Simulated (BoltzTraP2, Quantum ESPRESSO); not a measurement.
# BN: band edges, effective masses and transport, part 2 of 5

Wanted: the gap, valleys, effective masses and constant-relaxation-time transport of BN.

Quantum ESPRESSO 7.5; DFT LDA, scalar-relativistic, plane waves, PseudoDojo norm-conserving pseudopotentials.

So far, gap on the ground-state mesh (eV): step 2 (a first look on a coarse mesh) 2.62.

### Step 3. Relaxing the structure

Gaps and masses hang on the geometry, which is therefore relaxed at this level first.

relax.in

```
&CONTROL
  calculation   = 'vc-relax'
  prefix        = 'x'
  outdir        = './tmp'
  pseudo_dir    = './pseudo'
  tprnfor       = .true.
  tstress       = .true.
  forc_conv_thr = 2.0d-05
  etot_conv_thr = 1.0d-07
  nstep         = 40
/
&SYSTEM
  ibrav       = 0
  nat         = 2
  ntyp        = 2
  ecutwfc     = 84.0
  occupations = 'fixed'
  nbnd        = 6
/
&ELECTRONS
  conv_thr         = 1.0d-11
  mixing_beta      = 0.7
  electron_maxstep = 100
/
&IONS
/
&CELL
  press_conv_thr = 0.1
/
ATOMIC_SPECIES
 B      10.8100  B.upf
 N      14.0070  N.upf
CELL_PARAMETERS angstrom
     2.508041000    0.000000000    0.000000000
    -1.246711000    2.176231000    0.000000000
    -0.630665000   -1.088115000    3.022540000
ATOMIC_POSITIONS crystal
 B      0.022163000   0.018307000   0.001806000
 N      0.316493000   0.652614000   0.984999000
K_POINTS automatic
 10 10 10 0 0 0
```

Run with:

```
> OMP_NUM_THREADS=1 mpirun -n 4 pw.x -nk 4 -in relax.in > relax.out
```

The log of the run:

```text
[banner, memory and clock lines left out]
Program PWSCF v.7.5

     G-vector sticks info

     bravais-lattice index     =            0
     lattice parameter (alat)  =       4.7395  a.u.
     unit-cell volume          =     111.3290 (a.u.)^3
     number of atoms/cell      =            2
     number of atomic types    =            2
     number of electrons       =         8.00
     number of Kohn-Sham states=            6
     kinetic-energy cutoff     =      84.0000  Ry
     charge density cutoff     =     336.0000  Ry
     scf convergence threshold =      1.0E-11
     mixing beta               =       0.7000
     number of iterations used =            8  plain     mixing
     energy convergence thresh.=      1.0E-07
     force convergence thresh. =      2.0E-05
     press convergence thresh. =      1.0E-01
     Exchange-correlation= SLA  PW   NOGX NOGC
                           (   1   4   0   0   0   0   0)
     nstep                     =           40

     celldm(1)=   4.739511  celldm(2)=   0.000000  celldm(3)=   0.000000
     celldm(4)=   0.000000  celldm(5)=   0.000000  celldm(6)=   0.000000

     crystal axes: (cart. coord. in units of alat)
               a(1) = (   1.000000   0.000000   0.000000 )
               a(2) = (  -0.497086   0.867702   0.000000 )
               a(3) = (  -0.251457  -0.433851   1.205140 )

     reciprocal axes: (cart. coord. in units 2 pi/alat)
               b(1) = (  1.000000  0.572876  0.414890 )
               b(2) = ( -0.000000  1.152470  0.414889 )
               b(3) = (  0.000000 -0.000000  0.829779 )

     PseudoPot. # 1 for B  read from file:
     ./pseudo/B.upf
     Pseudo is Norm-conserving + core correction, Zval =  3.0
     Using radial grid of 1498 points,  4 beta functions with:
                l(1) =   0
                l(2) =   0
                l(3) =   1
                l(4) =   1

     PseudoPot. # 2 for N  read from file:
     ./pseudo/N.upf
     Pseudo is Norm-conserving + core correction, Zval =  5.0
     Using radial grid of 1058 points,  4 beta functions with:
                l(1) =   0
                l(2) =   0
                l(3) =   1
                l(4) =   1

     atomic species   valence    mass     pseudopotential
     B                 3.00    10.81000     B ( 1.00)
     N                 5.00    14.00700     N ( 1.00)

     No symmetry found

   Cartesian axes

     site n.     atom                  positions (alat units)
         1        B      tau(   1) = (   0.0126087   0.0151015   0.0021765  )
         2        N      tau(   2) = (  -0.2555971   0.1389318   1.1870615  )

     number of k points=   504

     Number of k-points >= 100: set verbosity='high' to print them.

     Dense  grid:    11571 G-vectors     FFT dimensions: (  27,  27,  40)

     Initial potential from superposition of free atoms

     starting charge       7.9998, renormalised to       8.0000
     Starting wfcs are    8 randomized atomic wfcs

     per-process dynamical memory:    27.1 Mb

     Self-consistent Calculation

     iteration #  1     ecut=    84.00 Ry     beta= 0.70
     Davidson diagonalization with overlap
     ethr =  1.00E-02,  avg # of iterations =  3.2

     total energy              =     -26.70819248 Ry
     estimated scf accuracy    <       0.36903474 Ry

     iteration #  2     ecut=    84.00 Ry     beta= 0.70
     Davidson diagonalization with overlap
     ethr =  4.61E-03,  avg # of iterations =  2.0

     total energy              =     -26.80197057 Ry
     estimated scf accuracy    <       0.16780361 Ry

     iteration #  3     ecut=    84.00 Ry     beta= 0.70
     Davidson diagonalization with overlap
     ethr =  2.10E-03,  avg # of iterations =  1.4

     total energy              =     -26.83085421 Ry
     estimated scf accuracy    <       0.00184172 Ry

     iteration #  4     ecut=    84.00 Ry     beta= 0.70
     Davidson diagonalization with overlap
     ethr =  2.30E-05,  avg # of iterations =  6.6

     total energy              =     -26.83255757 Ry
     estimated scf accuracy    <       0.00120908 Ry

     iteration #  5     ecut=    84.00 Ry     beta= 0.70
     Davidson diagonalization with overlap
     ethr =  1.51E-05,  avg # of iterations =  1.8

     total energy              =     -26.83274715 Ry
     estimated scf accuracy    <       0.00001530 Ry

     iteration #  6     ecut=    84.00 Ry     beta= 0.70
     Davidson diagonalization with overlap
     ethr =  1.91E-07,  avg # of iterations =  4.9

     total energy              =     -26.83276417 Ry
     estimated scf accuracy    <       0.00001822 Ry

     iteration #  7     ecut=    84.00 Ry     beta= 0.70
     Davidson diagonalization with overlap
     ethr =  1.91E-07,  avg # of iterations =  1.7

     total energy              =     -26.83276523 Ry
     estimated scf accuracy    <       0.00000134 Ry

     iteration #  8     ecut=    84.00 Ry     beta= 0.70
     Davidson diagonalization with overlap
     ethr =  1.68E-08,  avg # of iterations =  3.3

     total energy              =     -26.83276587 Ry
     estimated scf accuracy    <       0.00000021 Ry

     iteration #  9     ecut=    84.00 Ry     beta= 0.70
     Davidson diagonalization with overlap
     ethr =  2.57E-09,  avg # of iterations =  1.0

     total energy              =     -26.83276586 Ry
     estimated scf accuracy    <       0.00000004 Ry

     iteration # 10     ecut=    84.00 Ry     beta= 0.70
     Davidson diagonalization with overlap
     ethr =  5.13E-10,  avg # of iterations =  2.0

     total energy              =     -26.83276587 Ry
     estimated scf accuracy    <          6.8E-11 Ry

     iteration # 11     ecut=    84.00 Ry     beta= 0.70
     Davidson diagonalization with overlap
     ethr =  8.54E-13,  avg # of iterations =  5.2

     total energy              =     -26.83276587 Ry
     estimated scf accuracy    <          1.1E-11 Ry

     iteration # 12     ecut=    84.00 Ry     beta= 0.70
     Davidson diagonalization with overlap
     ethr =  1.44E-13,  avg # of iterations =  1.1

     total energy              =     -26.83276587 Ry
     estimated scf accuracy    <          1.2E-11 Ry

     iteration # 13     ecut=    84.00 Ry     beta= 0.70
     Davidson diagonalization with overlap
     ethr =  1.44E-13,  avg # of iterations =  2.0

     End of self-consistent calculation

     Number of k-points >= 100: set verbosity='high' to print the bands.

     highest occupied, lowest unoccupied level (ev):     5.8984    8.5043

!    total energy              =     -26.83276587 Ry
     estimated scf accuracy    <          1.3E-12 Ry

     The total energy is the sum of the following terms:
[...]
total   stress  (Ry/bohr**3)                   (kbar)     P=       -0.02
  -0.00000028  -0.00000010   0.00000044           -0.04       -0.01        0.07
  -0.00000010   0.00000003   0.00000012           -0.01        0.00        0.02
   0.00000044   0.00000012  -0.00000008            0.07        0.02       -0.01

     Energy error            =      9.1E-09 Ry
     Gradient error          =      1.5E-05 Ry/Bohr
     Cell gradient error     =      6.5E-02 kbar

     bfgs converged in  12 scf cycles and  11 bfgs steps
     (criteria: energy <  1.0E-07 Ry, force <  2.0E-05 Ry/Bohr, cell <  1.0E-01 kbar)

     End of BFGS Geometry Optimization

     Final enthalpy           =     -26.8425608434 Ry

     File ./tmp/x.bfgs deleted, as requested
Begin final coordinates
     new unit-cell volume =    117.51760 a.u.^3 (    17.41431 Ang^3 )
     density =      2.36642 g/cm^3

CELL_PARAMETERS (angstrom)
   2.487327882  -0.002379081   0.001841885
  -1.238463938   2.157069667  -0.002128909
  -0.622303871  -1.079521839   3.247635208

ATOMIC_POSITIONS (crystal)
B                0.0025462160        0.0022461622       -0.0065950193
N                0.3361097840        0.6686748378        0.9934000193
End final coordinates

     Writing config-only to output data dir ./tmp/x.save/ :
     XML data file

     Final scf calculation at the relaxed structure.
     The G-vectors are recalculated for the final unit cell
     Results may differ from those at the preceding step.

     G-vector sticks info

     bravais-lattice index     =            0
     lattice parameter (alat)  =       4.7395  a.u.
     unit-cell volume          =     117.5176 (a.u.)^3
     number of atoms/cell      =            2
     number of atomic types    =            2
     number of electrons       =         8.00
     number of Kohn-Sham states=            6
     kinetic-energy cutoff     =      84.0000  Ry
     charge density cutoff     =     336.0000  Ry
     scf convergence threshold =      2.5E-13
     mixing beta               =       0.7000
     number of iterations used =            8  plain     mixing
     press convergence thresh. =      1.0E-01
     Exchange-correlation= SLA  PW   NOGX NOGC
                           (   1   4   0   0   0   0   0)

     celldm(1)=   4.739511  celldm(2)=   0.000000  celldm(3)=   0.000000
     celldm(4)=   0.000000  celldm(5)=   0.000000  celldm(6)=   0.000000

     crystal axes: (cart. coord. in units of alat)
               a(1) = (   0.991741  -0.000949   0.000734 )
               a(2) = (  -0.493797   0.860062  -0.000849 )
               a(3) = (  -0.248123  -0.430424   1.294889 )

     reciprocal axes: (cart. coord. in units 2 pi/alat)
               b(1) = (  1.008596  0.579458  0.385878 )
               b(2) = (  0.000826  1.163564  0.386930 )
               b(3) = ( -0.000571  0.000434  0.772302 )

     PseudoPot. # 1 for B  read from file:
     ./pseudo/B.upf
     Pseudo is Norm-conserving + core correction, Zval =  3.0
     Using radial grid of 1498 points,  4 beta functions with:
                l(1) =   0
                l(2) =   0
                l(3) =   1
                l(4) =   1

     PseudoPot. # 2 for N  read from file:
     ./pseudo/N.upf
     Pseudo is Norm-conserving + core correction, Zval =  5.0
     Using radial grid of 1058 points,  4 beta functions with:
                l(1) =   0
                l(2) =   0
                l(3) =   1
                l(4) =   1

     atomic species   valence    mass     pseudopotential
     B                 3.00    10.81000     B ( 1.00)
     N                 5.00    14.00700     N ( 1.00)

     No symmetry found

   Cartesian axes

     site n.     atom                  positions (alat units)
         1        B      tau(   1) = (   0.0030524   0.0047681  -0.0085399  )
         2        N      tau(   2) = (  -0.2433418   0.1471992   1.2860222  )

     number of k points=   504

     Number of k-points >= 100: set verbosity='high' to print them.

     Dense  grid:    12243 G-vectors     FFT dimensions: (  27,  27,  40)

     Initial potential from superposition of free atoms

     starting charge       7.9998, renormalised to       8.0000
     Starting wfcs are    8 randomized atomic wfcs

     per-process dynamical memory:    29.2 Mb

     Self-consistent Calculation

[...]
c_bands:  1 eigenvalues not converged
     c_bands:  1 eigenvalues not converged
     c_bands:  1 eigenvalues not converged
     c_bands:  1 eigenvalues not converged
     c_bands:  1 eigenvalues not converged
     c_bands:  1 eigenvalues not converged
     c_bands:  1 eigenvalues not converged
     c_bands:  2 eigenvalues not converged
[...]
total energy              =     -26.84259687 Ry
[...]
iteration #  6     ecut=    84.00 Ry     beta= 0.70
     Davidson diagonalization with overlap
     ethr =  9.85E-08,  avg # of iterations =  5.3

     total energy              =     -26.84260640 Ry
     estimated scf accuracy    <       0.00001610 Ry

     iteration #  7     ecut=    84.00 Ry     beta= 0.70
     Davidson diagonalization with overlap
     ethr =  9.85E-08,  avg # of iterations =  2.0

     total energy              =     -26.84260976 Ry
     estimated scf accuracy    <       0.00000003 Ry

     iteration #  8     ecut=    84.00 Ry     beta= 0.70
     Davidson diagonalization with overlap
     ethr =  4.24E-10,  avg # of iterations =  5.0

     total energy              =     -26.84260979 Ry
     estimated scf accuracy    <       0.00000014 Ry

     iteration #  9     ecut=    84.00 Ry     beta= 0.70
     Davidson diagonalization with overlap
     ethr =  4.24E-10,  avg # of iterations =  2.2

     total energy              =     -26.84260981 Ry
     estimated scf accuracy    <          3.2E-09 Ry

     iteration # 10     ecut=    84.00 Ry     beta= 0.70
     Davidson diagonalization with overlap
     ethr =  4.02E-11,  avg # of iterations =  3.5

     total energy              =     -26.84260981 Ry
     estimated scf accuracy    <          2.2E-10 Ry

     iteration # 11     ecut=    84.00 Ry     beta= 0.70
     Davidson diagonalization with overlap
     ethr =  2.73E-12,  avg # of iterations =  1.9

     total energy              =     -26.84260981 Ry
     estimated scf accuracy    <          8.5E-12 Ry

     iteration # 12     ecut=    84.00 Ry     beta= 0.70
     Davidson diagonalization with overlap
     ethr =  1.06E-13,  avg # of iterations =  3.6

     total energy              =     -26.84260981 Ry
     estimated scf accuracy    <          9.6E-13 Ry

     iteration # 13     ecut=    84.00 Ry     beta= 0.70
     Davidson diagonalization with overlap
     ethr =  1.00E-13,  avg # of iterations =  1.0

     End of self-consistent calculation

     Number of k-points >= 100: set verbosity='high' to print the bands.

     highest occupied, lowest unoccupied level (ev):     4.9851    8.3324

!    total energy              =     -26.84260981 Ry
     estimated scf accuracy    <          1.3E-14 Ry

     The total energy is the sum of the following terms:
     one-electron contribution =      -7.22873412 Ry
     hartree contribution      =       7.84665016 Ry
     xc contribution           =      -8.63340980 Ry
     ewald contribution        =     -18.82711605 Ry

     convergence has been achieved in  13 iterations

     Forces acting on atoms (cartesian axes, Ry/au):

     atom    1 type  1   force =    -0.00001437   -0.00000203    0.00001462
     atom    2 type  2   force =     0.00001437    0.00000203   -0.00001462

     Total force =     0.000029     Total SCF correction =     0.000000

     Computing stress (Cartesian axis) and pressure

          total   stress  (Ry/bohr**3)                   (kbar)     P=        0.95
   0.00000203  -0.00000013   0.00000056            0.30       -0.02        0.08
  -0.00000013   0.00000230   0.00000002           -0.02        0.34        0.00
   0.00000056   0.00000002   0.00001501            0.08        0.00        2.21

     XML data file, charge density, pseudopotentials, collected wavefunctions
```

Run time: 2.8 min. Hardware: 4 MPI ranks of Arm Neoverse V2, shared host; peak memory 0.08 GiB; 11 min of CPU time.

Step by step:

| step | energy less that of the first step (eV) | largest force (eV/Å) | volume (Å³) |
| --- | --- | --- | --- |
| 1 | 0.0000 | 2.7120 | 16.50 |
| 2 | -0.0543 | 2.1557 | 16.17 |
| 3 | -0.1208 | 0.2797 | 16.43 |
| 4 | -0.1246 | 0.1788 | 16.40 |
| 5 | -0.1274 | 0.1115 | 16.57 |
| 6 | -0.1292 | 0.1194 | 16.72 |
| 7 | -0.1312 | 0.1022 | 16.94 |
| 8 | -0.1330 | 0.0502 | 17.28 |
| 9 | -0.1332 | 0.0551 | 17.41 |
| 10 | -0.1333 | 0.0130 | 17.44 |
| 11 | -0.1333 | 0.0015 | 17.42 |
| 12 | -0.1333 | 0.0005 | 17.41 |
| 13 | -0.1339 | 0.0005 | 17.41 |

| cell as run | before | after | change |
| --- | --- | --- | --- |
| a (Å) | 2.508 | 2.487 | -0.8 % |
| b (Å) | 2.508 | 2.487 | -0.8 % |
| c (Å) | 3.274 | 3.478 | +6.3 % |
| α (°) | 101.11 | 100.42 | -0.7 % |
| β (°) | 101.11 | 100.25 | -0.8 % |
| γ (°) | 119.81 | 119.92 | +0.1 % |
| volume (Å³/atom) | 8.25 | 8.71 | +5.6 % |

The atoms that moved most (Å, as changes of fractional coordinates times the final cell):

| atom | dx | dy | dz | length |
| --- | --- | --- | --- | --- |
| B1 | -0.024 | -0.026 | -0.027 | 0.044 |
| N2 | 0.024 | 0.026 | 0.027 | 0.044 |

Final coordinates:

```
B N
1.0
     2.48733   -0.00238    0.00184
    -1.23846    2.15707   -0.00213
    -0.62230   -1.07952    3.24764
B N
1 1
Cartesian
  0.0077 0.0120 -0.0214
  -0.6103 0.3692 3.2254
```

This step gave:

```yaml
free_energy: -365.2123 eV
energy_per_atom: -182.6062 eV
volume_per_atom: 8.707 Å³
pressure: 0.09500 GPa
gap_on_the_ground_state_mesh: 3.347 eV
```

The relaxation ends with a largest force of 5.3e-4 eV/Å.

(Continued in part 3 of 5.)

[Launcher and loader lines and one remark on files are left out of these logs.]

[Logs are printed without paths, hosts, clocks, repeated set-up lines and the standing remarks that a program may print on its own settings, such as how far it seeks lower states.]

[Hosts, paths, dates, database ids (printed as entryN), source tags and the programs' standing remarks are cut or masked in the printed files.]
